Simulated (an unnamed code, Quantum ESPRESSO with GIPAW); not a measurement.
# From a shielding tensor to span, skew and asymmetry: 17O in HfSiO4 (Hafnon)

A GIPAW calculation (PBEsol, plane-wave PAW, Quantum ESPRESSO with GIPAW in a patched development version; no macroscopic shape term) gives this shielding tensor, in ppm and Cartesian axes, for one O site of HfSiO4 (Hafnon) (atom 5; non-bridging on Si; 3 neighbours; site symmetry m):

```
     97.82        0.00      -12.37
      0.00      110.47        0.00
      7.07        0.00       25.49
```

The cell is the I4_1/amd form of a database entry, atoms relaxed, static and at 0 K, with no spin-orbit coupling beside its heavy atoms.

**Task.** Find the isotropic shielding, the principal values, span and skew, and the reduced anisotropy and asymmetry.

1. The isotropic value is a third of the trace: (97.82 + 110.47 + 25.49) / 3 = 77.9 ppm.

2. Line positions depend to first order on the symmetric part alone, (σ + σᵀ)/2. The antisymmetric part, at most 9.7 ppm here, drops out. Less the isotropic value, the symmetric part is

```
     19.89        0.00       -2.65
      0.00       32.54        0.00
     -2.65        0.00      -52.44
```

3. For this traceless matrix D, let p = tr(D²)/6 = 703.1 and q = det(D)/2 = -17088. With φ = arccos(q / p^(3/2)) / 3 = 52.15°, the eigenvalues are 2√p cos(φ + 120°·m): 32.5, 20.0 and -52.5. So σ11 = 25.4, σ22 = 97.9 and σ33 = 110.5 ppm.

4. Span Ω = σ33 − σ11 = 85.1 ppm. Skew κ = 3(σ_iso − σ22)/Ω = -0.70.

5. In the Haeberlen order, zz is the value farthest from σ_iso (25.4), yy the nearest (97.9). The reduced anisotropy is σ_zz − σ_iso = -52.5 ppm and η = (σ_yy − σ_xx)/(σ_zz − σ_iso) = 0.24.

6. From the shielding alone, a static powder pattern of a rigid site is 85.1 ppm wide, with its peak 12.6 ppm from the most shielded edge; the quadrupolar coupling of this nucleus reshapes it and can swamp it.

Measured cost of this study's runs, whether or not they are used above (PBEsol, HfSiO4, 12 atoms, k-mesh 4×4×4, cutoff 55 Ry), all on 4 MPI ranks of Arm Neoverse V1, shared host:

| program | run | wall time |
| --- | --- | --- |
| Quantum ESPRESSO | SCF | 2.2 min |
| Quantum ESPRESSO's gipaw.x | NMR shieldings | 17 min |

Each time is that of one step. Some steps read the files of earlier runs, which need not all be listed here.

[Banner, clock, file and message-heading lines were taken out of the pw.x and gipaw.x logs.]

[Logs are printed without paths, hosts, clocks, repeated set-up lines and the standing remarks that a program may print on its own settings, such as how far it seeks lower states.]

[Hosts, paths, dates, database ids (printed as entryN), source tags and the programs' standing remarks are cut or masked in the printed files.]

[This study's Quantum ESPRESSO runs used a patched development version (8.0dev).]
